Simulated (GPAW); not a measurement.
# Zn2CdN2: optical spectrum from first principles, part 2 of 2

Aim: the dielectric function of Zn2CdN2, and the optical constants that follow from it.

GPAW 26.7.0; DFT, LDA, plane-wave PAW (GPAW data sets), scalar-relativistic, RPA, optical limit.

So far. Step 2 (Ground state): There are states at the Fermi level within the smearing, so the occupations stay smeared and the carriers get a Drude term.

### 4. Dielectric function, RPA

Local fields let the induced charge screen the field inside the cell, which as a rule lowers ε, most along directions where the density is uneven.

This step: DFT, LDA, plane-wave PAW (GPAW data sets), scalar-relativistic, RPA, optical limit (GPAW 26.7.0).

Contents of df.py:

```python
from gpaw.response.df import DielectricFunction

df = DielectricFunction('full.gpw', frequencies={'type': 'nonlinear', 'domega0': 0.03, 'omega2': 8},
                        ecut=50,
                        eta=0.1,
                        nbands=46,
                        rate=0.05,
                        txt='df.txt')
for direction in ['x', 'z']:
    df.get_dielectric_function(xc='RPA', direction=direction, filename=f'df_{direction}.csv')
```

The run is started by

```sh
OMP_NUM_THREADS=1 python df.py
```

Numbers of over 12 decimals in the logs are rounded to 6 here.

Log:

```text
Using integrator: PointIntegrator
NonLinearFrequencyDescriptor(from 0.000 to 42.001 eV, 442 points)
Nonperiodic BCs:  [False False False]
Using integrator: PointIntegrator
NonLinearFrequencyDescriptor(from 0.000 to 42.001 eV, 442 points)
Nonperiodic BCs:  [False False False]
Using integrator: PointIntegrator

Calculating chi0 body with:
    Ground state adapter containing:
    Number of spins: 1
    Number of kpoints: 864
    Number of irreducible kpoints: 242
    Number of completely occupied states: 19
    Number of partially occupied states: 24

    Linear response parametrization:
    q_c: [0.0, 0.0, 0.0]
    Number of frequency points: 442
    Planewave cutoff: 50.0
    Number of bands: 46
    Number of planewaves: 37
    Broadening (eta): 0.1

Integrating chi0 body.

Symmetries of q_c:
    Direct symmetries (Uq -> q): 4
    Indirect symmetries (TUq -> q): 0
In total 4 allowed symmetries.

242 groups of equivalent kpoints. 71.990741% reduction.

Integral kind: spectral function

Calculating chi0 optical extensions with:
    Ground state adapter containing:
    Number of spins: 1
    Number of kpoints: 864
    Number of irreducible kpoints: 242
    Number of completely occupied states: 19
    Number of partially occupied states: 24

    Linear response parametrization:
    Number of frequency points: 442
    Planewave cutoff: 50.0
    Number of bands: 46
    Number of planewaves: 37
    Broadening (eta): 0.1
Integrating chi0 head and wings.

Symmetries of q_c:
    Direct symmetries (Uq -> q): 4
    Indirect symmetries (TUq -> q): 0
In total 4 allowed symmetries.

242 groups of equivalent kpoints. 71.990741% reduction.

Integral kind: spectral function wings

Calculating drude chi0 with:
    Number of frequency points:442
    Plasma frequency decay rate: 0.05 eV

    Ground state adapter containing:
    Number of spins: 1
    Number of kpoints: 864
    Number of irreducible kpoints: 242
    Number of completely occupied states: 19
    Number of partially occupied states: 24

Symmetries of q_c:
    Direct symmetries (Uq -> q): 4
    Indirect symmetries (TUq -> q): 0
In total 4 allowed symmetries.

242 groups of equivalent kpoints. 71.990741% reduction.

Integral kind: intraband
Plasma frequency:
[[0.6 +0.j   0.  -0.12j 0.  -0.j  ]
 [0.  -0.12j 0.61+0.j   0.  -0.j  ]
 [0.  -0.j   0.  -0.j   1.23+0.j  ]]
```

It took 72 s on 1 thread of Arm Neoverse V2, shared host; peak memory 0.35 GiB.

Some rows of df_x.csv (energy; Re and Im without local fields; Re and Im with them):

```text
0.000000, 181.809181, 0.000000, 181.674923, 0.000000
0.555532, 10.034803, 6.860114, 9.839817, 6.911273
1.143969, 10.451446, 4.583239, 10.210610, 4.663710
1.768324, 11.388225, 3.221970, 11.056058, 3.257968
2.431988, 10.029121, 7.867855, 9.624852, 7.839857
3.138794, 5.286735, 10.691659, 4.890445, 10.689849
3.893091, 4.250614, 7.416434, 3.759762, 7.152844
4.699832, 1.417958, 5.546759, 1.038929, 5.318078
5.564682, 2.693666, 4.776979, 2.246352, 4.415986
6.494155, 4.198761, 5.328982, 3.598043, 4.588341
7.495775, 2.186551, 5.964461, 2.114178, 4.941951
8.578281, -0.727714, 7.272123, 0.337801, 6.687483
9.751884, -2.537548, 3.594516, -2.213319, 3.916788
11.028587, -1.741834, 2.440079, -1.571167, 2.553585
12.422601, -1.060989, 1.778485, -0.884589, 1.815391
13.950874, -0.597032, 1.098210, -0.545397, 1.090907
15.633783, -0.232436, 0.714201, -0.177548, 0.732374
17.496047, 0.032856, 0.632143, 0.070489, 0.645291
19.567954, 0.161948, 0.479761, 0.187334, 0.484258
```

The Im ε has structure finer than the step of the table below, so its rows give means over 1 eV, whole bins alone (the curve runs from 0.305 to 21.6 eV). Peaks (eV: height): E ∥ x 1.4: 6.04, 3.0: 11.2, 4.1: 8.24, 8.5: 6.83; E ∥ z 0.7: 9.17, 1.2: 8.42, 2.6: 15.1, 4.5: 9.52, 7.3: 5.84.

Sum at mesh points, not converged in k. The Im ε by photon energy; means over each step:

| photon energy (eV) | E ∥ x | E ∥ z |
| --- | --- | --- |
| 1 | 5.87 | 6.30 |
| 2 | 5.58 | 8.65 |
| 3 | 9.67 | 12.4 |
| 4 | 7.18 | 8.40 |
| 5 | 5.06 | 6.64 |
| 6 | 4.13 | 3.45 |
| 7 | 5.31 | 4.48 |
| 8 | 6.17 | 5.15 |
| 9 | 6.20 | 5.26 |
| 10 | 3.62 | 3.47 |
| 11 | 2.44 | 2.39 |
| 12 | 1.77 | 1.72 |
| 13 | 1.48 | 1.27 |
| 14 | 1.13 | 0.999 |
| 15 | 0.859 | 0.886 |
| 16 | 0.766 | 0.943 |
| 17 | 0.632 | 0.694 |
| 18 | 0.636 | 0.538 |
| 19 | 0.514 | 0.544 |
| 20 | 0.472 | 0.502 |
| 21 | 0.431 | 0.406 |

Values under 1 per cm are given as 1; sum at mesh points, not converged in k. Table of absorption coefficient by photon energy:

| photon energy (eV) | E ∥ x (1/cm) | E ∥ z (1/cm) |
| --- | --- | --- |
| 1.01 | 72094 | 75139 |
| 1.99 | 2.0e5 | 2.1e5 |
| 3.02 | 5.6e5 | 7.2e5 |
| 3.98 | 6.4e5 | 8.3e5 |
| 4.98 | 5.8e5 | 9.2e5 |
| 6.02 | 6.4e5 | 6.9e5 |
| 6.99 | 9.7e5 | 7.7e5 |
| 8.03 | 1.3e6 | 1.2e6 |
| 9.02 | 1.7e6 | 1.6e6 |
| 10.03 | 1.7e6 | 1.7e6 |
| 11.03 | 1.7e6 | 1.6e6 |
| 12.02 | 1.5e6 | 1.6e6 |
| 13.00 | 1.6e6 | 1.4e6 |
| 14.04 | 1.3e6 | 1.2e6 |
| 14.96 | 1.3e6 | 1.2e6 |
| 16.03 | 1.1e6 | 1.1e6 |
| 16.96 | 1.0e6 | 1.2e6 |
| 18.05 | 1.0e6 | 8.8e5 |
| 18.97 | 9.1e5 | 8.9e5 |
| 20.06 | 8.2e5 | 8.4e5 |
| 20.95 | 7.1e5 | 7.5e5 |

The Im ε, E ∥ x has structure finer than the step of the table below, so its rows give means over 1 eV, whole bins alone (the curve runs from 0.305 to 21.6 eV). Peaks (eV: height): without local fields 1.4: 5.92, 3.0: 11.3, 4.1: 8.49, 7.9: 7.69; with local fields 1.4: 6.04, 3.0: 11.2, 4.1: 8.24, 8.5: 6.83.

Sum at mesh points, not converged in k. Table of Im ε, E ∥ x by photon energy; means over each step:

| photon energy (eV) | without local fields | with local fields |
| --- | --- | --- |
| 1 | 5.78 | 5.87 |
| 2 | 5.55 | 5.58 |
| 3 | 9.75 | 9.67 |
| 4 | 7.39 | 7.18 |
| 5 | 5.35 | 5.06 |
| 6 | 4.57 | 4.13 |
| 7 | 6.25 | 5.31 |
| 8 | 7.22 | 6.17 |
| 9 | 6.25 | 6.20 |
| 10 | 3.37 | 3.62 |
| 11 | 2.36 | 2.44 |
| 12 | 1.74 | 1.77 |
| 13 | 1.39 | 1.48 |
| 14 | 1.12 | 1.13 |
| 15 | 0.809 | 0.859 |
| 16 | 0.740 | 0.766 |
| 17 | 0.610 | 0.632 |
| 18 | 0.616 | 0.636 |
| 19 | 0.494 | 0.514 |
| 20 | 0.466 | 0.472 |
| 21 | 0.429 | 0.431 |

The loss function −Im 1/ε at q → 0 has structure finer than the step of the table below, so its rows give means over 1 eV, whole bins alone (the curve runs from 0.305 to 21.6 eV). Peaks (eV: height): E ∥ x 19.1: 2.01; E ∥ z 15.5: 1.25, 17.5: 2.00, 21.2: 1.97.

Sum at mesh points, not converged in k. The loss function −Im 1/ε at q → 0 by energy loss; means over each step:

| energy loss (eV) | E ∥ x | E ∥ z |
| --- | --- | --- |
| 1 | 0.0489 | 0.0338 |
| 2 | 0.0404 | 0.0367 |
| 3 | 0.0745 | 0.0724 |
| 4 | 0.123 | 0.113 |
| 5 | 0.175 | 0.154 |
| 6 | 0.177 | 0.272 |
| 7 | 0.149 | 0.173 |
| 8 | 0.147 | 0.190 |
| 9 | 0.153 | 0.187 |
| 10 | 0.212 | 0.230 |
| 11 | 0.295 | 0.324 |
| 12 | 0.425 | 0.406 |
| 13 | 0.489 | 0.576 |
| 14 | 0.697 | 0.858 |
| 15 | 0.911 | 1.05 |
| 16 | 1.24 | 1.06 |
| 17 | 1.55 | 1.38 |
| 18 | 1.57 | 1.82 |
| 19 | 1.86 | 1.69 |
| 20 | 1.77 | 1.70 |
| 21 | 1.58 | 1.88 |

The reflectivity at normal incidence has structure finer than the step of the table below, so its rows give means over 0.5 eV, whole bins alone (the curve runs from 0.305 to 21.6 eV). Peaks (eV: height): E ∥ x 3.18: 38.2, 4.11: 34.2, 5.22: 26.7, 9.35: 45.0, 13.25: 39.5, 14.96: 34.7; E ∥ z 0.65: 38.1, 1.18: 36.8, 2.98: 44.0, 3.98: 39.3, 4.61: 41.2, 9.75: 46.1, 12.18: 42.2.

Sum at mesh points, not converged in k. Reflectivity at normal incidence against photon energy; means over each step:

| photon energy (eV) | E ∥ x (%) | E ∥ z (%) |
| --- | --- | --- |
| 1.0 | 30.0 | 34.5 |
| 1.5 | 28.2 | 33.6 |
| 2.0 | 32.3 | 36.8 |
| 2.5 | 34.5 | 41.4 |
| 3.0 | 37.4 | 41.2 |
| 3.5 | 33.1 | 37.7 |
| 4.0 | 31.9 | 35.7 |
| 4.5 | 29.9 | 37.1 |
| 5.0 | 24.1 | 35.4 |
| 5.5 | 23.3 | 33.9 |
| 6.0 | 20.4 | 23.2 |
| 6.5 | 21.9 | 17.0 |
| 7.0 | 25.9 | 21.8 |
| 7.5 | 25.5 | 28.0 |
| 8.0 | 29.9 | 28.4 |
| 8.5 | 33.8 | 29.1 |
| 9.0 | 38.7 | 33.8 |
| 9.5 | 44.0 | 39.7 |
| 10.0 | 42.1 | 42.8 |
| 10.5 | 41.9 | 38.1 |
| 11.0 | 40.3 | 38.5 |
| 11.5 | 40.7 | 37.6 |
| 12.0 | 35.9 | 39.0 |
| 12.5 | 33.8 | 37.1 |
| 13.0 | 36.9 | 34.2 |
| 13.5 | 36.1 | 34.8 |
| 14.0 | 31.1 | 27.8 |
| 14.5 | 31.9 | 25.5 |
| 15.0 | 34.1 | 26.3 |
| 15.5 | 27.7 | 20.0 |
| 16.0 | 23.0 | 17.3 |
| 16.5 | 24.1 | 23.4 |
| 17.0 | 21.3 | 28.3 |
| 17.5 | 16.5 | 22.0 |
| 18.0 | 17.3 | 15.9 |
| 18.5 | 16.7 | 13.8 |
| 19.0 | 16.0 | 13.3 |
| 19.5 | 12.5 | 12.2 |
| 20.0 | 11.4 | 11.3 |
| 20.5 | 10.4 | 11.5 |
| 21.0 | 8.57 | 11.4 |

Optical constants at common wavelengths, from n + ik = √ε:

| wavelength (nm) | n x | k x | R (%) x | 1/α x | n z | k z | R (%) z | 1/α z |
| --- | --- | --- | --- | --- | --- | --- | --- | --- |
| 1064 | 3.29 | 0.747 | 30.6 | 113 nm | 3.77 | 1.060 | 36.8 | 80 nm |
| 633 | 3.46 | 0.960 | 33.5 | 52 nm | 3.66 | 0.998 | 35.5 | 50 nm |
| 532 | 3.43 | 1.087 | 34.1 | 39 nm | 3.81 | 1.432 | 39.5 | 30 nm |
| 405 | 2.95 | 1.824 | 37.7 | 18 nm | 2.69 | 2.264 | 42.6 | 14 nm |
| 308 | 2.44 | 1.679 | 33.4 | 15 nm | 2.14 | 1.999 | 38.2 | 12 nm |
| 248 | 1.91 | 1.139 | 21.8 | 17 nm | 1.75 | 1.826 | 35.8 | 11 nm |
| 193 | 2.12 | 0.990 | 20.8 | 16 nm | 1.64 | 1.007 | 17.8 | 15 nm |

A polished face would reflect 36 % of daylight and look grey (CIE x = 0.302, y = 0.319 under D65).

### 5. Summary of results

In words: At this level (LDA, RPA) Zn2CdN2 is a metal. The mesh is too coarse to trust the carriers' weight, the reflectivity or the colour to better than tens of per cent. A polished face would reflect 36 % of daylight and look grey (CIE x = 0.302, y = 0.319 under D65). The carriers' damping of 0.05 eV is typed, not computed; it shapes the response at the lowest energies. The curves end at 22 eV, about where the summed bands run out. In this version of GPAW the matrix elements of the optical limit are incomplete, which can lower ε − 1 by up to a tenth where first-row anions or d states rule, and shift it by more in d metals. GPAW's carrier term has the form −ωp²/(ω + i·rate)², which damps like twice the rate and fails at low energy, so the curves leave the lowest energies out. The sum runs over mesh points 0.17 Å⁻¹ apart with no interpolation, so peaks are partly noise of the mesh, and the Drude plasma energy, a sum over the Fermi surface, isn't converged.

[Machine, clock and banner lines and Python warnings are left out of the logs.]

[Logs are printed without paths, hosts, clocks, repeated set-up lines and the standing remarks that a program may print on its own settings, such as how far it seeks lower states.]

[Hosts, paths, dates, database ids (printed as entryN), source tags and the programs' standing remarks are cut or masked in the printed files.]
